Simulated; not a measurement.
# LiO2 (Fm-3m): from the cell to its phonons

The cell of LiO2 (Fm-3m) is at rest. What are its phonons? After the zone centre comes a 4×4×4 q mesh on a 16×16×16 k mesh.

Main program and level: unnamed code; DFT PBE, scalar-relativistic, plane waves, PAW; PAW set soft_1.

**1. Starting point**

The structure is cubic, space group Fm-3m (No. 225). Conventional cell: a = 4.636 Å, b = 4.636 Å, c = 4.636 Å, α = 90.00°, β = 90.00°, γ = 90.00°. Li has 8 O at 2.01 Å nearest. O has 4 Li at 2.01 Å nearest. Farther neighbours and most contacts between anions are not listed.

**2. Modes at Γ**

The cell comes from relaxations at this level that are not shown. The zone centre comes first: it holds the modes that light can see, as far as symmetry allows. No field response is asked, since the mesh shows no gap.

Input file input.yaml:

```yaml
crystal:
  lattice:
    - [0.0, 2.3179693984, 2.3179693984]
    - [2.3179693984, 0.0, 2.3179693984]
    - [2.3179693984, 2.3179693984, 0.0]
  atoms:
    - { symbol: Li, position: [0.0, 0.0, 0.0] }
    - { symbol: O, position: [0.25, 0.25, 0.25] }
    - { symbol: O, position: [0.75, 0.75, 0.75] }
kpoints:
  mp_grid: { grid: [16, 16, 16] }
hamiltonian:
  xc: pbe
  pseudopotentials: { kind: paw, paw: { folder: soft_1 } }
scf:
  occupations: { method: methfessel_paxton, width: 0.2 }
output:
  eigenvalues: true
phonons:
  method: dfpt
```

Command:

```sh
> dft run input.yaml --threads 4 --pin off --max-ram 10240MiB --backend cpu --events-out ev --progress --plain --runs-dir out
```

Numbers of over 12 decimals in the logs are rounded to 6 here.

Output:

```text
zone centre: on kpoints.mp_grid the ground state, and the responses unless they are solved on pairs of k-points, stand on 349 of the mesh's 4096 k-points, reduced under 8 symmetry operations, with k and −k counted as one. Each operation leaves every solved displacement unchanged or reverses it
Engine: dft, aarch64-unknown-linux-gnu
Pseudopotentials: kind: paw
Pseudopotential: Li, paw, valence charge 3, recommended cutoff 420 eV (normal), soft_1/Li.paw
Pseudopotential: O, paw, valence charge 6, recommended cutoff 420 eV (normal), soft_1/O.paw
Functional definition: PBE
  parameter kappa = 0.804
  parameter beta = 0.066725
  exchange = pbe_x(kappa = kappa, mu = beta*pi^2/3)
  correlation = pbe_c(beta = beta)
Crystal: 3 atoms, lattice volume = 24.909 Å³
Basis set: ecut = 420 eV, 531 PW (Γ), exchange–correlation on 48×48×48 points (8 copies of the dense FFT grid, shifted against one another)
Bands: 12, of which v1, the nominal top of the filled ones, is band 8 counted from 1 (7 counted from 0)
Symmetry: 48 space group operations
k-points: 349 of 4096 (irreducible under 8 space group operations, time reversal used)
Non-local potential: Li, projectors of the file, l = 0: 3, l = 1: 2, l = 2: 1
Non-local potential: O, projectors of the file, l = 0: 2, l = 1: 2, l = 2: 1
PAW form: soft (Blöchl's): semilocal exchange-correlation on the pseudo side does not see the compensation charge
PAW one-centre angular grid: Li, 110 points (default); XC on 96 Gauss nodes
PAW one-centre angular grid: O, 110 points (default); XC on 64 Gauss nodes
Initial density: superposition of atomic densities (chi_scale 0.1, normalization cell, long waves kept (reshape's long-wave potential 0.00 eV rms))
Initial wavefunctions: pseudopotential atomic-orbital guess
Functional: x = pbe(κ = 0.804, μ = 0.219515), c = pbe(β = 0.066725)
SCF iter   1: F=—  HF=-1334.594059 eV  |F-HF|=—  |Δ(HF+E_count)|=         —  Δρ=4.14e-2  dr2=3.48e-1  ethr=3.10e-3  ⟨swp⟩=5.0  Hψ=21499  notcnv=0
preconditioner: auto → none  [metal: Δε(μ)=0.015 eV  Ē_g=16.933 eV  σ=0.200 eV  W_gap=0.06  n_scr=8 (ndim 8)  ℏωp=26.8 eV  f_vac=0.000  D(μ)=2.31/eV (n_scr^D=26)  sad-step TF]
SCF iter   2: F=—  HF=-1334.516376 eV  |F-HF|=—  |Δ(HF+E_count)|=   7.77e-2  S|Δr|=    0.00e0  Δρ=2.56e-2  dr2=1.53e-1  ethr=2.32e-3  ⟨swp⟩=2.0  Hψ=7985  notcnv=0  defer=2
SCF iter   3: F=—  HF=-1334.487276 eV  |F-HF|=—  |Δ(HF+E_count)|=   2.91e-2  S|Δr|=    0.00e0  Δρ=5.69e-3  dr2=5.52e-3  ethr=1.02e-3  ⟨swp⟩=2.5  Hψ=7399  notcnv=0  defer=2
SCF iter   4: F=—  HF=-1334.487286 eV  |F-HF|=—  |Δ(HF+E_count)|=   9.79e-6  S|Δr|=    0.00e0  Δρ=1.43e-3  dr2=2.39e-4  ethr=3.68e-5  ⟨swp⟩=2.3  Hψ=6123  notcnv=0  defer=2
SCF iter   5: F=—  HF=-1334.487771 eV  |F-HF|=—  |Δ(HF+E_count)|=   4.86e-4  S|Δr|=    0.00e0  Δρ=1.86e-4  dr2=6.76e-6  ethr=1.59e-6  ⟨swp⟩=2.0  Hψ=6619  notcnv=0  defer=2
SCF iter   6: F=—  HF=-1334.487769 eV  |F-HF|=—  |Δ(HF+E_count)|=   2.27e-6  S|Δr|=    0.00e0  Δρ=2.19e-5  dr2=9.33e-8  ethr=4.50e-8  ⟨swp⟩=2.4  Hψ=6243  notcnv=0  defer=2
SCF iter   7: F=—  HF=-1334.487769 eV  |F-HF|=—  |Δ(HF+E_count)|=   7.89e-8  S|Δr|=    0.00e0  Δρ=6.04e-7  dr2=4.72e-11  ethr=6.22e-10  ⟨swp⟩=2.0  Hψ=6061  notcnv=0  defer=2
SCF iter   8: F=-1334.487769 eV  HF=-1334.487769 eV  |F-HF|=1.59e-12  |Δ(HF+E_count)|=  2.34e-10  S|Δr|=    0.00e0  Δρ=7.17e-8  dr2=4.99e-13  ethr=1.00e-12  ⟨swp⟩=6.0  Hψ=19692  notcnv=0
SCF 1 converged in 8 iterations: F = -1334.487769 eV  dr2 = 4.99e-13
  greatest PAW one-centre occupation: 1.000 electrons in one spin orbital (limit 2), on the Li atom at site 0 (counted from 0), in its partial waves of l = 0
DFPT response loops at Γ: preconditioner auto → Kerker (q_TF=auto, 2.507 Å⁻¹) (partly filled bands, converged f_vac=0.015); β = 1.00, the filter's whole step (`scf.mixing.beta` (0.50) is not read by the response loops under this deck's `scf.mixing.preconditioner`; to damp them name `kerker` or `kerker_dos`, under which they read `scf.mixing.beta`, and type it under 1.00, their step now; both keys bind the ground state too); Broyden in place of MSR1
SCF converged after 8 iterations
Stability not checked: this state was not tested for a lower state beside it, because cold or Methfessel-Paxton smearing, or corrected tetrahedra, fill the levels in a way that the test cannot read (fill_not_monotonic; see scf.lower_state_search)
Free energy (F): -1334.487769 eV
Harris-Foulkes:  -1334.487769 eV  (|F-HF|=1.59e-12)
Internal energy: -1334.487241 eV  (E = F + TS)
E sigma→0 (E₀):  -1334.487637 eV
Entropy (-TS):   -0.000528 eV (-0.176 meV/atom)
Fermi energy:    3.197775 eV
--- Per-component energies (eV) ---
  E_band       = -124.887555
  E_kinetic    = 342.870604
  E_local      = -696.098105  (includes V_loc(G=0)·N_el)
  E_nonlocal   = 85.766471
  E_hartree    = 215.691851
  E_xc         = -149.248032
  E_vxc        = -190.294964  (∫ρ·V_xc dr)
  E_paw        = -345.186413  (= ΣΔE_a)
  E_vpaw       = -98.517013  (= ΣTr[D̂ρ^β])
  E_aug_tail   = 0.001752  (compensation charges beyond the density's cutoff)
  E_ewald      = -788.285369
  E_smearing   = -0.000528  (= −TS)
  E_closure    = 0.000000  (closes the sum)
  Σ components = -1334.487769   (vs F -1334.487769, Δ=0.00e0)
--- Band table (eV; the first three rows and the last of 349) ---
  k-point 0: bands = [... 4 lower, 0.5972, 0.5972, 3.3634, 3.3634, 3.3634, 14.7091, 17.2290, 17.2290]
  k-point 1: bands = [... 4 lower, 0.6086, 0.6086, 3.3109, 3.3174, 3.3174, 14.7298, 17.3219, 17.3219]
  k-point 2: bands = [... 4 lower, 0.6435, 0.6435, 3.1571, 3.1845, 3.1845, 14.8351, 17.5949, 17.5949]
  k-point 348: bands = [... 4 lower, -1.0507, 1.4607, 1.4607, 4.2490, 4.2923, 17.2672, 19.9960, 19.9960]
--- Phonons (Γ-DFPT): 2 representative perturbations + reference, on 349 of 4096 k-points (Σ response iterations 7) ---
  k mesh reduced under 8 symmetry operations, with k and −k counted as one. Each operation leaves every solved displacement unchanged or reverses it
  ASR residual: 7.689e-5 → 0.000e0 eV/Å²; symmetrization residual: 9.904e-8 eV/Å²
  ASR residual per site (eV/Å²): 7.69e-5 2.32e-5 2.32e-5
  Γ frequencies (cm⁻¹): 0.00 0.00 0.00 368.37 368.37 368.37 454.20 454.20 454.20
  non-analytic LO–TO correction: not included (Born effective charges unavailable; polar crystals: no LO–TO splitting at Γ)
```

Wall time 14 s (4 threads of Arm Neoverse N1, shared host); peak memory 0.59 GiB; 50 s of CPU time.

This step gave:

```yaml
volume_per_atom: 8.303 Å³
gap_on_the_k_mesh: 0 eV
sum_rule_residual_before_enforcement: 7.69e-5 eV/Å²
point_group: m-3m
highest_optical_mode_at_the_zone_centre_no_lo_to_term: 454.2 cm⁻¹
lowest_optical_zone_centre_mode: 368.4 cm⁻¹
```

Patterns of degenerate modes are one choice out of their space. The modes at Γ (shares of kinetic energy by element, %):

```csv
mode,frequency (cm⁻¹),symmetry,Li %,O %
1,0.0,acoustic,18,82
2,0.0,acoustic,18,82
3,0.0,acoustic,18,82
4,368.4,T2g,0,100
5,368.4,T2g,0,100
6,368.4,T2g,0,100
7,454.2,T1u,82,18
8,454.2,T1u,82,18
9,454.2,T1u,82,18
```

Displacements in mode 4 (368.4 cm⁻¹), the largest set to 1:
```
Li1  0.00  0.00  0.00
O2   0.71 -1.00  0.16
O3  -0.71  1.00 -0.16
```

Displacements in mode 7 (454.2 cm⁻¹), the largest set to 1:
```
Li1  0.00  0.00  1.00
O2   0.00  0.00 -0.22
O3   0.00  0.00 -0.22
```

Before it was imposed, the acoustic sum rule was missed by 7.7e-5 eV/Å². Small misses are needed for a sound result but don't prove that mesh and cutoff are converged. The lowest optical mode is real, 368 cm⁻¹.

**3. Response at finite wavevector**

Stability and thermal properties need the whole zone. Linear response on a 4×4×4 q mesh gives force constants as far as a supercell of that size would.

input.yaml, as its differences from that of step 2:

```diff
@@ -20 +20,8 @@
   method: dfpt
+  qmesh: [4, 4, 4]
+  temperatures: { t_max: 1000, t_step: 50 }
+  qpath:
+    path:
+      - [[0.0, 0.0, 0.0], [0.5, 0.0, 0.5], [0.625, 0.25, 0.625]]
+      - [[0.375, 0.375, 0.75], [0.0, 0.0, 0.0], [0.5, 0.5, 0.5], [0.5, 0.25, 0.75], [0.5, 0.0, 0.5]]
+    npoints: 10
```

Output:

```text
[...]
Crystal: 3 atoms, lattice volume = 24.909 Å³
Basis set: ecut = 420 eV, 531 PW (Γ), exchange–correlation on 48×48×48 points (8 copies of the dense FFT grid, shifted against one another)
Bands: 12, of which v1, the nominal top of the filled ones, is band 8 counted from 1 (7 counted from 0)
Symmetry: 48 space group operations
k-points: 145 of 4096
[...]
SCF iter   1: F=—  HF=-1334.594045 eV  |F-HF|=—  |Δ(HF+E_count)|=         —  Δρ=4.14e-2  dr2=3.48e-1  ethr=3.10e-3  ⟨swp⟩=5.0  Hψ=8939  notcnv=0
[...]
SCF iter   8: F=-1334.487769 eV  HF=-1334.487769 eV  |F-HF|=1.82e-12  |Δ(HF+E_count)|=  2.35e-10  S|Δr|=    0.00e0  Δρ=7.67e-8  dr2=5.56e-13  ethr=1.00e-12  ⟨swp⟩=5.9  Hψ=8117  notcnv=0
SCF 1 converged in 8 iterations: F = -1334.487769 eV  dr2 = 5.56e-13
[...]
phonons: the bands overlap, so this run is a metal and interpolates without the dipole-dipole term. If the crystal is really an insulator or semiconductor, its LO-TO splitting is missing
NSCF: frozen V_eff on 145 k-points
[...]
DFPT response loops at q = (0, 0, 0) (fractional): preconditioner auto → Kerker (q_TF=auto, 2.507 Å⁻¹) (partly filled bands, converged f_vac=0.015); β = 1.00, the filter's whole step (`scf.mixing.beta` (0.50) is not read by the response loops under this deck's `scf.mixing.preconditioner`; to damp them name `kerker` or `kerker_dos`, under which they read `scf.mixing.beta`, and type it under 1.00, their step now; both keys bind the ground state too); Broyden in place of MSR1
[...]
SCF converged after 8 iterations
[...]
Free energy (F): -1334.487769 eV
[...]
Internal energy: -1334.487241 eV  (E = F + TS)
E sigma→0 (E₀):  -1334.487637 eV
Entropy (-TS):   -0.000528 eV (-0.176 meV/atom)
Fermi energy:    3.197775 eV
[...]
--- Band table (eV; the first three rows and the last of 145) ---
  k-point 0: bands = [... 4 lower, 0.5972, 0.5972, 3.3634, 3.3634, 3.3634, 14.7091, 17.2290, 17.2290]
  k-point 1: bands = [... 4 lower, 0.6086, 0.6086, 3.3109, 3.3174, 3.3174, 14.7298, 17.3219, 17.3219]
  k-point 2: bands = [... 4 lower, 0.6435, 0.6435, 3.1571, 3.1845, 3.1845, 14.8351, 17.5949, 17.5949]
  k-point 144: bands = [... 4 lower, -1.0507, 1.4607, 1.4607, 4.2490, 4.2923, 17.2672, 19.9960, 19.9960]
--- Phonons (Γ-DFPT): 2 representative perturbations + reference (Σ response iterations 7) ---
  ASR residual: 7.820e-5 → 0.000e0 eV/Å²; symmetrization residual: 2.713e-7 eV/Å²
  ASR residual per site (eV/Å²): 7.82e-5 2.37e-5 2.37e-5
  Γ frequencies (cm⁻¹): 0.00 0.00 0.00 368.37 368.37 368.37 454.20 454.20 454.20
--- Phonons (arbitrary-q DFPT): 8 irreducible q on the 4×4×4 mesh ---
  q = [0.0000, 0.0000, 0.0000] (star 1, of the zone-centre solve; hermiticity 1.07e-7, symmetrization 7.86e-14): -0.00 0.00 0.00 368.37 368.37 368.37 454.20 454.20 454.20
  q = [0.0000, 0.0000, 0.2500] (star 8, 2 solved perturbations on 2176 of 4096 k-point pairs; hermiticity 2.49e-7, symmetrization 1.95e-13): -192.21 -192.21 213.80 232.13 232.13 238.49 468.92 468.92 483.45
[...]
q = [0.0000, 0.2500, 0.2500] (star 6, 4 solved perturbations in 3616 linear systems a pass and spin channel, the states on 1160 of 4096 k-point pairs; hermiticity 1.46e-7, symmetrization 7.20e-14): -245.64 -43.58 143.75 143.75 274.82 274.82 432.83 490.27 490.27
[...]
sum rule: each row above includes the acoustic sum rule's correction from the zone centre's row sums; it moved no ω² by more than (1.75 cm⁻¹)²
  mesh force constants: q→R imaginary residual 5.60e-18; ASR residual 7.820e-5 → 0.000e0 eV/Å²; symmetrization residual 1.776e-15 eV/Å²
  interpolated dispersion: 62 rows × 9 modes
  density of states and harmonic sums: on the 24×24×24 q-mesh, interpolated from the force constants of a 4×4×4 supercell (no non-analytic term)
  largest difference from the sums on the solved wave vectors: F 7.12e-2 eV, S 9.40e-5 and C_V 2.63e-5 eV/K
  zero-point energy: 0.138957 eV/cell   skipped modes (ω ≤ 0): 889, of them read as no rigid motion or as one in doubt: 886 (2.219e0 modes/cell left out, lowest -370.27 cm⁻¹)   left out of the sums: 2.47e-1 of the cell's modes: C_V's classical limit lies that fraction below 3 k_B per atom; for a crystal, a wire or a layer, F and S can be off by more, and a phonons.interpolated_qmesh denser along its periods is the remedy for the sampling
```

The job ended after 8.2 min (4 threads; peak memory 3.1 GiB; 32 min of CPU time).

This step gave:

- sum-rule residual before enforcement: 7.82e-5 eV/Å²
- lowest frequency on the path: -370.3 cm⁻¹
- highest frequency on the path or at a solved wavevector: 508.3 cm⁻¹
- lowest mode on the q mesh (acoustic modes at Γ apart): -370.3 cm⁻¹

Frequencies (cm⁻¹) solved at each irreducible wavevector; negative means imaginary. Frequencies by wavevector, by row:

```csv
q in reciprocal lattice units,star,mode 1,mode 2,mode 3,mode 4,mode 5,mode 6,mode 7,mode 8,mode 9
0 0 0,1,0,0,0,368.4,368.4,368.4,454.2,454.2,454.2
0 0 0.25,8,-192.2,-192.2,213.8,232.1,232.1,238.5,468.9,468.9,483.4
0 0 -0.5,4,-370.3,-370.3,-323.1,-323.1,-65.2,277.9,463.5,463.5,501.4
0 0.25 0.25,6,-245.6,-43.6,143.8,143.8,274.8,274.8,432.8,490.3,490.3
0 0.25 -0.5,24,-150.8,-113.4,139.5,173.6,240.3,280.8,469.3,488.6,496.8
0 0.25 -0.25,12,-357.9,-292.9,-85.4,-67.5,231.1,239.5,461.2,481,502.2
0 -0.5 -0.5,3,199.5,199.5,275.6,275.6,280,339.9,431.6,508.3,508.3
0.25 -0.5 -0.25,6,-225.4,-225.4,147.6,284.2,294.5,319.1,478.5,478.5,499.8
```

Interpolated from a 4×4×4 q mesh. The phonon branches at the labelled points (cm⁻¹):

```csv
point,branch 1,branch 2,branch 3,branch 4,branch 5,branch 6,branch 7,branch 8,branch 9
Γ,0,0,0,368,368,368,454,454,454
halfway,-246,-44,144,144,275,275,433,490,490
X,200,200,276,276,280,340,432,508,508
halfway,172,173,248,263,287,352,447,504,505
U,-108,95,168,180,278,352,476,492,496
jump to K,-108,95,168,180,278,352,476,492,496
halfway,-317,-191,34,117,208,272,457,479,496
Γ,0,0,0,368,368,368,454,454,454
halfway,-192,-192,214,232,232,238,469,469,483
L,-370,-370,-323,-323,-65,278,464,464,501
halfway,-270,-239,-125,74,214,263,476,487,492
W,-226,-226,148,284,294,319,478,478,500
halfway,-84,165,196,281,297,351,455,496,506
X,200,200,276,276,280,340,432,508,508
```

The phonon branches as a text plot (rows in cm⁻¹):

```
    490 |   ************************       **********************
    453 |******        ***  *************************       ****
    417 |      ********                                         *
    380 |**                          ****
    344 | ***       ********      ****  ***                 *****
    307 |  * **   **        *    *  *     **             ******
    270 |      ************* ** * **       *  *******************
    234 |        *     **   **** *          **         **
    197 |   *    ******  **     *          ***        **     ****
    161 |      ** **   ** *               *   *      *    ***  *
    124 |    ** *       ** *    ****         *      *    *
     87 |  ****           *      ****    *     *      * *    **
     51 | *                 *  **    *  *          *
     14 |*                            **
    -23 |                *              *       *
    -59 | *    *           *         *   *       **    *
    -96 |  *              * ****    *     *                 *
   -132 |        *         *               *          *
   -169 |   *                     **          *      *       *
   -206 |    ** *               *           *          *** **
   -242 |      *           **    *           * *    * ******
   -279 |                    ***                   * **
   -315 |                   *   *             * *** **
   -352 |                    ***               *****
         Γ           X  U|K            Γ         L        W     X
```

The phonon density of states has structure finer than the step of the table below, so its rows give means over 50 cm⁻¹, whole bins alone (the curve runs from -375 to 515 cm⁻¹). Peaks (cm⁻¹: height): 265.0: 0.0301, 495.0: 0.0935.

Tetrahedra on a 24×24×24 mesh, mean over bins of 10 cm-1. Interpolated from a 4×4×4 q mesh. The phonon density of states by wavenumber; means over each step:

```csv
wavenumber (cm⁻¹),phonon density of states (1/cm⁻¹/cell)
-350,0.00356
-300,0.00641
-250,0.00979
-200,0.00867
-150,0.00581
-100,0.00487
-50,0.00345
0,0.00326
50,0.00413
100,0.00726
150,0.0114
200,0.0127
250,0.0235
300,0.0114
350,0.00382
400,0
450,0.0207
```

The partial phonon density of states has structure finer than the step of the table below, so its rows give means over 25 cm⁻¹, whole bins alone (the curve runs from -378 to 533 cm⁻¹). Peaks (cm⁻¹: height): Li 493.2: 0.0570; O -246.5: 0.01, 263.8: 0.0270, 493.2: 0.0170.

Phonopy on the run's constants, 21x21x21 mesh, Gaussian sigma 6.5 cm-1. Interpolated from a 4×4×4 q mesh. The partial phonon density of states by wavenumber; means over each step; values in 1/cm⁻¹/cell:

```csv
wavenumber (cm⁻¹),Li,O
-350,4.3e-4,0.00373
-325,5.4e-4,0.00464
-300,5.7e-4,0.00569
-275,6.3e-4,0.00780
-250,8.3e-4,0.00930
-225,0.00103,0.00938
-200,9.0e-4,0.00760
-175,7.2e-4,0.00605
-150,6.3e-4,0.00522
-125,8.1e-4,0.00524
-100,5.2e-4,0.00365
-75,6.3e-4,0.00440
-50,6.2e-4,0.00430
-25,2.1e-4,0.00120
0,6.6e-5,5.3e-4
25,4.1e-4,0.00245
50,5.0e-4,0.00310
75,8.7e-4,0.00493
100,0.00122,0.00700
125,0.00139,0.00783
150,0.00169,0.0105
175,0.00174,0.0108
200,0.00161,0.0112
225,0.00114,0.0138
250,0.00169,0.0228
275,0.00107,0.0229
300,5.4e-4,0.00900
325,3.6e-4,0.00605
350,1.9e-4,0.00424
375,1.8e-5,3.8e-4
400,1.1e-6,5.0e-7
425,0.00191,1.4e-4
450,0.0173,0.00247
475,0.0384,0.00912
500,0.0376,0.0115
```

Symmetry leaves 8 wavevectors to solve. The lowest mode among them, the acoustic zeros apart, lies at q = (0, 0, -0.5) and is imaginary, 370.3i cm⁻¹, so the energy falls along it.

[end of part 1 of 2]

[Logs are printed without paths, hosts, clocks, repeated set-up lines and the standing remarks that a program may print on its own settings, such as how far it seeks lower states.]

[Hosts, paths, dates, database ids (printed as entryN), source tags and the programs' standing remarks are cut or masked in the printed files.]
